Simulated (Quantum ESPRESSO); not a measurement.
# Energy-loss spectra of LiH at finite momentum

What would EELS show for LiH at finite q? The cell comes from an older database entry, whose edges can differ from later determinations, mostly by under a per cent.

Program: Quantum ESPRESSO 7.5. Level of theory: DFT, PBE, plane waves with norm-conserving potentials (PseudoDojo), scalar-relativistic, Liouville-Lanczos linear response at finite momentum transfer. Results are calculated unless marked as measured.

This is a report of a sequence of runs, with most program output left out.

The database entry behind the starting cell differs from later determinations by our own check (the deuteride, about 0.2 % short), so it need not match the best structure at ambient conditions.

## (1) Set-up

The structure is cubic, space group Fm-3m (No. 225). Conventional cell: a = 4.074 Å, b = 4.074 Å, c = 4.074 Å, α = 90.00°, β = 90.00°, γ = 90.00°. Li has 6 H at 2.04 Å nearest. H has 6 Li at 2.04 Å nearest. Farther neighbours are not listed.

## (2) Ground state

The self-consistent density comes first; it also tells whether there is a gap, which decides the occupations and the need for a Drude term.

This step: DFT, PBE, plane waves with norm-conserving potentials (PseudoDojo), scalar-relativistic, ground state (Quantum ESPRESSO 7.5).

The input, scf.in:

```
&control
  calculation = 'scf'
  prefix = 'x'
  outdir = './tmp'
  pseudo_dir = './'
  verbosity = 'high'
/
&system
  ibrav = 0
  nat = 2
  ntyp = 2
  ecutwfc = 90
  occupations = 'smearing'
  smearing = 'fd'
  degauss = 0.003675
  nbnd = 6
/
&electrons
  conv_thr = 1e-09
  electron_maxstep = 100
/
ATOMIC_SPECIES
  Li 1.0 Li.upf
  H 1.0 H.upf
CELL_PARAMETERS angstrom
  0.000000000000 2.036750000000 2.036750000000
  2.036750000000 0.000000000000 2.036750000000
  2.036750000000 2.036750000000 0.000000000000
ATOMIC_POSITIONS crystal
  Li 0.000000000000 0.000000000000 0.000000000000
  H 0.500000000000 0.500000000000 0.500000000000
K_POINTS automatic
  9 9 9 0 0 0
```

Command:

```sh
mpirun -n 4 pw.x -nk 4 -in scf.in
```

Elapsed: 1.9 s, on 4 MPI ranks of Arm Neoverse V2, shared host; peak memory 0.05 GiB; 6.3 s of CPU time.

This step gave:

```
total energy           : -15.64 Ry
gap on the k-mesh      : 3.303 eV
direct gap on the mesh : 3.303 eV
```

There is a gap, 3.30 eV on this mesh (points off the mesh can give less).

## (3) Ground state with the final occupations

The ground state once more, with the occupations that the first run showed to fit.

scf.in, as its differences from that of step 2:

```diff
@@ -12,6 +12,3 @@
   ecutwfc = 90
-  occupations = 'smearing'
-  smearing = 'fd'
-  degauss = 0.003675
-  nbnd = 6
+  occupations = 'fixed'
 /
```

Command:

```sh
mpirun -n 4 pw.x -nk 4 -in scf.in
```

Wall time 1.3 s (4 MPI ranks); peak memory 0.05 GiB; 4.8 s of CPU time.

## (4) Loss function, TDDFT

The inverse dielectric function at finite momentum is what electrons and inelastic X-rays measure.

This step: DFT, PBE, plane waves with norm-conserving potentials (PseudoDojo), scalar-relativistic, Liouville-Lanczos linear response at finite momentum transfer (Quantum ESPRESSO 7.5).

The input, eels.in:

```
&lr_input
  prefix = 'x'
  outdir = './tmp'
  restart = .false.
/
&lr_control
  calculator = 'lanczos'
  itermax = 300
  q1 = 0.13753
  q2 = 0.0
  q3 = 0.0
  approximation = 'TDDFT'
  pseudo_hermitian = .true.
/
```

The input, spectrum.in:

```
&lr_input
  prefix = 'x'
  outdir = './tmp'
  eels = .true.
  itermax0 = 300
  itermax = 20000
  extrapolation = 'osc'
  epsil = 0.02205
  units = 1
  start = 0.0
  end = 40
  increment = 0.08
/
```

Command:

```sh
mpirun -n 4 turbo_eels.x -nk 4 -in eels.in
turbo_spectrum.x -in spectrum.in
```

It took 33 s on 4 MPI ranks; peak memory 0.08 GiB; 2.2 min of CPU time.

This step gave:

* f-sum rule violated by: 54.21 %
* centre of weight of the strongest loss peak in the window: 15.14 eV

|q| = 0.30 Å⁻¹. The momentum lies along (1.00, 0.00, 0.00); sum at mesh points, not converged in k. Loss function −Im 1/ε(q,E), q = 0.30 Å⁻¹ against energy loss; read off at these points:

energy loss (eV), loss function −Im 1/ε(q,E), q = 0.30 Å⁻¹ and a bar from the least value:
```
      0.0       0.00 
      1.0       0.00 
      2.0       0.01 
      3.0       0.01 
      4.0       0.01 
      5.0       0.02 
      6.0       0.04 
      7.0       0.15 ##
      8.0       0.29 ####
      9.0       0.42 #####
     10.0       0.55 #######
     11.0       0.72 #########
     12.0       0.96 ############
     13.0       1.33 ################
     14.0       1.88 #######################
     15.0       2.39 ##############################
     15.3       2.43 ##############################
     16.0       2.18 ###########################
     17.0       1.40 #################
     18.0       0.80 ##########
     19.0       0.47 ######
     20.0       0.30 ####
     21.0       0.20 ###
     22.0       0.15 ##
     23.0       0.11 #
     24.0       0.09 #
     25.0       0.08 #
     26.0       0.07 #
     27.0       0.07 #
     28.0       0.07 #
     29.0       0.06 #
     30.0       0.06 #
     31.0       0.05 #
     32.0       0.05 #
     33.0       0.04 
     34.0       0.04 
     35.0       0.03 
     36.0       0.03 
     37.0       0.03 
     38.0       0.02 
     39.0       0.02 
     40.0       0.02
```

The loss function −Im 1/ε(q,E), q = 0.30 Å⁻¹ has its highest peak at 15.3 eV.

## (5) Loss function, RPA

At finite momentum transfer the loss function −Im 1/ε shows plasmons and single-particle transitions.

eels.in, as its differences from that of step 4:

```diff
@@ -11,3 +11,3 @@
   q3 = 0.0
-  approximation = 'TDDFT'
+  approximation = 'RPA_with_CLFE'
   pseudo_hermitian = .true.
```

spectrum.in is that of step 4.

It took 32 s on 4 MPI ranks; peak memory 0.08 GiB; 2.1 min of CPU time.

This step gave:

| Property | Result |
| --- | --- |
| f-sum rule violated by | 54.38 % |
| centre of weight of the strongest loss peak in the window | 15.34 eV |

|q| = 0.30 Å⁻¹. The momentum lies along (1.00, 0.00, 0.00); sum at mesh points, not converged in k. The loss function −Im 1/ε(q,E), q = 0.30 Å⁻¹ by energy loss; read off at these points:

| energy loss (eV) | loss function −Im 1/ε(q,E), q = 0.30 Å⁻¹ |
| --- | --- |
| 0.0 | 0 |
| 1.0 | 0.00240 |
| 2.0 | 0.00505 |
| 3.0 | 0.00831 |
| 4.0 | 0.0128 |
| 5.0 | 0.0205 |
| 6.0 | 0.0399 |
| 7.0 | 0.164 |
| 8.0 | 0.306 |
| 9.0 | 0.424 |
| 10.0 | 0.547 |
| 11.0 | 0.695 |
| 12.0 | 0.895 |
| 13.0 | 1.18 |
| 14.0 | 1.59 |
| 15.0 | 2.00 |
| 15.5 | 2.08 |
| 16.0 | 2.01 |
| 17.0 | 1.48 |
| 18.0 | 0.921 |
| 19.0 | 0.561 |
| 20.0 | 0.357 |
| 21.0 | 0.243 |
| 22.0 | 0.176 |
| 23.0 | 0.136 |
| 24.0 | 0.111 |
| 25.0 | 0.0968 |
| 26.0 | 0.0885 |
| 27.0 | 0.0839 |
| 28.0 | 0.0809 |
| 29.0 | 0.0776 |
| 30.0 | 0.0731 |
| 31.0 | 0.0671 |
| 32.0 | 0.0603 |
| 33.0 | 0.0534 |
| 34.0 | 0.0472 |
| 35.0 | 0.0418 |
| 36.0 | 0.0374 |
| 37.0 | 0.0338 |
| 38.0 | 0.0311 |
| 39.0 | 0.0289 |
| 40.0 | 0.0273 |

The centre of weight of the strongest loss peak goes from 15.1 to 15.3 eV, at about the same cost.

## (6) Results

* centre of weight of the strongest loss peak in the window (loss function, TDDFT, q = 0.30 per Å): 15.1 eV
* centre of weight of the strongest loss peak in the window (loss function, RPA, q = 0.30 per Å): 15.3 eV

In words: The centre of weight of the loss peak moves in “loss function, RPA” (+1 %). At q = 0.30 Å⁻¹ the loss function has distinct maxima near 15.3 eV. Heights and fine structure depend on the k-mesh and the broadening typed, and on the length of the Lanczos chain. The window ends at 40 eV, and stronger loss can lie above it. Excitons are missing, and the PBE gap shifts the onset of loss.

[Machine, clock, banner and «Message from routine» lines are left out of the logs.]

[Logs are printed without paths, hosts, clocks, repeated set-up lines and the standing remarks that a program may print on its own settings, such as how far it seeks lower states.]

[Hosts, paths, dates, database ids (printed as entryN), source tags and the programs' standing remarks are cut or masked in the printed files.]
